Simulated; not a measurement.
# I_N in Li9S3N (Pm-3m), charge +1, part 2 of 2

How does the lattice of Li9S3N (Pm-3m) respond to I_N at charge +1, and which states lie at the filling edge? The model is a cell of 104 host atoms with 1 N taken out and 1 I put in.

Plane-wave PAW DFT, PBEsol; relaxation and single points of a defect supercell at fixed charge in a uniform background.

So far: Starting point; Relaxation, PBEsol.

### Step 3. Single point

Level of this step: plane-wave PAW DFT, PBEsol; single point of a charged defect supercell on the structure relaxed with PBEsol.

The relaxed structure is kept and the sampling changed to a 2×2×2 shifted mesh. This run also reports how far each state near the gap is spread, and the spin density at the nuclei.

The sampling is now a 2×2×2 shifted mesh.

Contents of qp1_M1.point/input.yaml:

```yaml
crystal:
  checkpoint: "../qp1_M1.relax.run"
  host: checkpoint
total_charge: 1
basis:
  ecutwfc: 420
  xc_grid: 2
hamiltonian:
  xc: pbesol
kpoints:
  mp_grid: { grid: [2, 2, 2], shift: [0.5, 0.5, 0.5] }
magnetization:
  spin_polarized: true
  initial_magnetization: 1
  spin_locking: { lock_magnetization: hard }
scf:
  occupations: { method: fermi_dirac, width: 0.01 }
  max_iter: 100
output:
  forces: true
  eigenvalues: true
  charged_corrections:
    epsilon: 4.54
    static_epsilon: 11.18
    defect_position: [0.5, 0.5, 0.5]
  eigenstates: { localisation: true }
  populations: true
  efg: {}
checkpoint:
  read: "../qp1_M1.relax.run"
  write: "../qp1_M1.point.run"
  compress: false
  write_wavefunctions: false
  write_every: 100000
```

Launch:

```sh
> dft run input.yaml --threads 4 --pin off --max-ram 7536MiB --backend cpu --events-out ev --progress --plain --runs-dir out
```

Numbers of over 12 decimals in the logs are rounded to 6 here.

The program printed:

```text
[...]
crystal.checkpoint: the structure is that of <dir>, a `relax` run, at its step 8: its result, under pbesol at a charge of 1 e; 104 atoms read, 0 with a starting moment; crystal.structure_sha256 for this input is
I: output.efg is read without spin–orbit coupling, which moves field gradients at and beside such atoms by some per cent and up to a factor of two; PAW files take it under magnetization.noncollinear and magnetization.spin_orbit
[...]
Crystal: 104 atoms, lattice volume = 1298.402 Å³
Basis set: ecut = 420 eV, 25413 PW (Γ), exchange–correlation on 150×150×150 points (8 copies of the dense FFT grid, shifted against one another)
Bands: 310, of which v1, the nominal top of the filled ones, is band 206 counted from 1 (205 counted from 0)
Symmetry: 1 space group operations
[...]
k-points: 4 of 8 (time reversal used)
[...]
Stability of the state it starts from, as read at its close in the collinear treatment: not read negative (Ritz values of 1 − χ₀K, real part plus size of imaginary part, from 1.0 to 1.3, by its mixing steps under no symmetry); [...]
Starting moments: Σ|m| = 1 μB on 104 of 104 sites; this step starts from the density that it was given
[...]
iter 1 solved again at ethr=3.43e-7 eV; its pass at ethr=3.10e-3 eV (dr2=1.41e-3 eV) is discarded
[...]
SCF iter   7: F=-46048.809328 eV  HF=-46048.809328 eV  |F-HF|=2.95e-9  |Δ(HF+E_count)|=   9.52e-9  Δρ=2.89e-7 (↑2.84e-7 ↓2.89e-7)  dr2=4.59e-9  dr2_m=1.17e-10  M=1.000 μB ∫|m|=1.142 μB  ethr=2.12e-11  ⟨swp⟩=3.0  Hψ=5068  notcnv=0
SCF 1 converged in 7 iterations: F = -46048.809328 eV  dr2 = 4.59e-9
[...]
SCF converged after 7 iterations
[...]
Magnetization: 1.0000 μB (206.0000 up, 205.0000 down)
Absolute magnetization: 1.1427 μB (∫|ρ↑−ρ↓|, with the PAW one-centre terms)
[...]
Per-site moments (μB) at R_I (Å): [(0.00165332, 0.844029), (0.0012146, 0.826392), (0.00505261, 0.964282), [... 101 left out ...]
Free energy (F): -46048.809328 eV
[...]
Internal energy: -46048.809242 eV  (E = F + TS)
E sigma→0 (E₀):  -46048.809285 eV
Entropy (-TS):   -0.000087 eV (-0.001 meV/atom)
Fermi energy:    6.795201 (↑ 6.795543, ↓ 5.416835) eV
[...]
--- Forces (eV/Å), atoms counted from 1 ---
  atom   1  Li    -0.00218299     0.01195203     0.00678484
  atom   2  Li     0.00166201    -0.00107337    -0.01190804
  atom   3  Li     0.00723419    -0.00454071     0.01756953
  [... 15 atoms left out ...]
  atom  19  Li    -0.00287985    -0.01049016    -0.01725196
  [... 7 atoms left out ...]
  atom  27  Li    -0.01868266     0.00560992    -0.00104808
  [... 16 atoms left out ...]
  atom  44  Li     0.00710813     0.02845414     0.00320459
  [... 15 atoms left out ...]
  atom  60  Li    -0.00680699    -0.02899634    -0.00391226
  [... 8 atoms left out ...]
  atom  69  Li     0.01970814    -0.00675339     0.00070140
  [... 17 atoms left out ...]
  atom  87  Li     0.00317136     0.00987884     0.01797186
  [... 5 atoms left out ...]
  atom  93  Li    -0.00865916     0.00353206    -0.01806012
  [... 7 atoms left out ...]
  atom 101  S      0.00877613     0.00695131    -0.00860725
  [... 2 atoms left out ...]
  atom 104  I     -0.00125513    -0.00032951     0.00041002
  max |Σ_I F_I| component: 5.87e-6 eV/Å
--- PAW observables at the nuclei: V_zz in 10²¹ V/m², potentials from the cell's mean, atoms counted from 1 ---
  [... 4 lines on atoms farther from the defect left out ...]
  atom   3  Li V_zz =    +0.236819   η = 0.0259   by run symmetry: allowed
            electrostatic potential = -165.605542 V   contact ρ = 93.104723 e/Å³   contact ρ_s (e/Å³): all electrons -0.000619, valence -0.000365
  [... 30 lines on atoms farther from the defect left out ...]
  atom  19  Li V_zz =    +0.235941   η = 0.0341   by run symmetry: allowed
[...]
atom  27  Li V_zz =    +0.235000   η = 0.0379   by run symmetry: allowed
[...]
atom  44  Li V_zz =    +0.235109   η = 0.0397   by run symmetry: allowed
[...]
atom  60  Li V_zz =    +0.235045   η = 0.0402   by run symmetry: allowed
[...]
atom  69  Li V_zz =    +0.234913   η = 0.0374   by run symmetry: allowed
[...]
atom  87  Li V_zz =    +0.236052   η = 0.0329   by run symmetry: allowed
[...]
atom  93  Li V_zz =    +0.236993   η = 0.0269   by run symmetry: allowed
[...]
atom 101  S  V_zz =    +2.878103   η = 0.1468   by run symmetry: allowed
[...]
atom 104  I  V_zz =    +1.427642   η = 0.1890   by run symmetry: allowed
[...]
--- Charged-cell corrections in eV (Makov–Payne, q = +1.000 e, ε = 4.540 of the electrons, 11.180 with the ions) ---
[...]
E_corr1          = +0.412447  (monopole, q²α_M/2εL)
  F Makov-Payne    = n/a  (the rows are of the electrons' constant alone; dft place-levels tells what screens the charge)
[...]
--- Band table (eV; the first three rows and the last of 8) ---
[...]
[... further k-points left out ...]
--- Löwdin populations: 104 sites ---
  site symbol       q [e]    m [muB]
     0     Li      2.3605     0.0033
     1     Li      2.3587     0.0029
     2     Li      2.3631     0.0050
  [... 15 atoms left out ...]
    18     Li      2.3630     0.0049
  [... 7 atoms left out ...]
    26     Li      2.3629     0.0049
  [... 16 atoms left out ...]
    43     Li      2.3629     0.0049
  [... 15 atoms left out ...]
    59     Li      2.3629     0.0049
  [... 8 atoms left out ...]
    68     Li      2.3629     0.0049
  [... 17 atoms left out ...]
    86     Li      2.3630     0.0049
  [... 5 atoms left out ...]
    92     Li      2.3631     0.0050
  [... 7 atoms left out ...]
   100      S      7.0806     0.0005
  [... 2 atoms left out ...]
   103      I     17.3989    -0.0018
  spilling = 0.016745 (of n_electrons = 411.000000)
```

The job ended after 3.6 min (4 threads of Intel Xeon Platinum 8223CL at 3.00GHz (Skylake/Cascade Lake), shared host; peak memory 5.3 GiB; 14 min of CPU time).

Under PBEsol at a 2×2×2 shifted mesh the largest force component on this structure is 0.03 eV/Å.

States next to the filling edge at the first k-point, on the run's own zero (eigenstates.tsv). The participation number counts the atoms that a state is spread over, of 104; bands count from 0.

```
spin  band  energy (eV)  occupation  participation  largest share on  share
down   199        3.775        1.00           12.7               N78   0.23
down   200        3.827        1.00           17.7               N26   0.11
down   201        3.834        1.00           12.5               N26   0.17
down   202        3.845        1.00           10.7               N65   0.20
down   203        3.920        1.00           15.2               N91   0.17
down   204        3.933        1.00           13.6               N78   0.18
down   205        6.902        0.00           53.2              Li20   0.04
down   206        6.912        0.00           88.6              I104   0.02
down   207        6.921        0.00           93.3              I104   0.02
down   208        7.665        0.00           49.4              Li98   0.06
down   209        7.724        0.00           84.0              Li85   0.03
  up   200        3.824        1.00           17.4               N26   0.11
  up   201        3.828        1.00           12.7               N26   0.18
  up   202        3.845        1.00           10.6               N65   0.20
  up   203        3.914        1.00           15.8               N91   0.16
  up   204        3.933        1.00           13.5               N78   0.18
  up   205        6.717        1.00           84.3              I104   0.03
  up   206        6.874        0.00           57.6              Li46   0.03
  up   207        6.891        0.00           90.4              I104   0.02
  up   208        7.617        0.00           65.0              Li98   0.04
  up   209        7.639        0.00           85.3              Li98   0.02
  up   210        7.665        0.00           84.5              Li72   0.03
```

Under PBEsol at the first k-point of a 2×2×2 shifted mesh, the highest filled state is spin up, spread over 84 of 104 atoms, and the lowest empty one, 0.16 eV above it, is spin up, spread over 58 of 104 atoms.

Valence electrons by atom (Löwdin), nearest atoms first, with the excess over far atoms of the same element, which can also hold differences between inequivalent host sites (the log counts sites from 0):

```
atom  distance from the centre (Å)  electrons  excess
I104                          0.01     17.399       -
Li27                          2.54      2.363   0.004
Li60                          2.55      2.363   0.004
Li87                          2.55      2.363   0.005
 Li3                          2.55      2.363   0.005
Li44                          2.55      2.363   0.004
Li69                          2.55      2.363   0.004
Li19                          2.56      2.363   0.004
```

The atoms' spheres hold 0.15 of the 1 μB, none over 0.01 μB.

Isotropic hyperfine couplings from the contact spin densities (Fermi contact term with core polarisation, no dipolar part), the largest:

```
atom  isotope  distance from the centre (Å)  contact spin density (e/Å³)  A (MHz)
I104     127I                          0.01                         1.42    189.3
S101      33S                          3.90                        0.599     30.5
 S23      33S                          3.90                        0.598     30.4
 S49      33S                          3.90                        0.598     30.4
 S75      33S                          3.90                        0.597     30.4
 S88      33S                          6.69                        0.370     18.8
 S10      33S                          6.69                        0.369     18.8
 S36      33S                          6.69                        0.369     18.8
 S62      33S                          6.69                        0.369     18.8
Li85      7Li                          5.02                       0.0232      6.0
```

From the caveats of place-levels on the PBEsol run of this state at a 2×2×2 shifted mesh, each cut to its opening words:

- charge +1 (1 μB): it parts from the run at its places by a charge that spreads by about 4.2 Å along one vector (1.9 Å or more is wide), by its potential at epsilon 4.54, taken [...]
- charge +1 (1 μB): its alignment with the host at atomic sites is doubtful: the mean over the far sites moves by +0.0808 eV from their farther parts to their nearer, more than [...]
- charge +1 (1 μB): its displacements don't fall off away from the defect: farther atoms stand 0.049 Å off the host's places

### Step 4. Summary of results

| Property | Result |
| --- | --- |
| charge | +1 |
| total moment | 1.00 μB, locked in the input |
| energy gained in the first finished relaxation of this state as set up | 8.76 eV, from the randomly displaced start |
| largest displacement from the ideal sites | 0.51 Å |
| neighbours of I104 | Li 2.55, Li 2.55, Li 2.55, Li 2.55, Li 2.55, Li 2.55, Li 2.56, Li 2.56 Å |
| move of I104 off its site | 0.00 Å |
| highest filled state at the first k-point | spin up, spread over 84 of 104 atoms |
| lowest empty state at the first k-point | 0.16 eV above it, spin up, spread over 58 of 104 atoms |

At charge +1 the cell relaxes by 8.76 eV from its start (a figure that depends in part on that start) in its first finished relaxation; after the last one (PBEsol) atoms stand up to 0.51 Å from the ideal sites; at the first k-point the highest filled state is spread over 84 of 104 atoms and the lowest empty one lies 0.16 eV above it. place-levels (PBEsol) holds charge +1 at 1 μB, and puts (+2/+1) at 2.37 eV and (+1/0) at 2.45 eV (with band filling) above the valence top, with a gap of 2.37 eV. The energy fell by 8.764 eV from the randomly displaced start; against the sites as typed, Li93 ends farthest off, by 0.51 Å, once the mean shift is taken out. Against a neutral run at the same places, place-levels reads the difference in charge as wide (4.19 Å where it is widest against the cell, wide from 1.89 Å); the carrier so read can be that of either run. Under PBEsol the spin or a carrier reads as spread out; as far as it is, those hyperfine couplings shrink as the cell grows and aren't those of a centre alone. Limits: PBEsol makes the gap too small and tends to spread out bound carriers; spin–orbit coupling, which can matter with heavy atoms, is left out.

[Logs are printed without paths, hosts, clocks, repeated set-up lines and the standing remarks that a program may print on its own settings, such as how far it seeks lower states.]

[Hosts, paths, dates, database ids (printed as entryN), source tags and the programs' standing remarks are cut or masked in the printed files.]

[A defect's name tells the site on which it was built; relaxed atoms can leave that site.]

[For some hosts the program warned that the k-mesh of the response run may be too coarse for force constants and the static dielectric constant; such warnings are not shown here.]
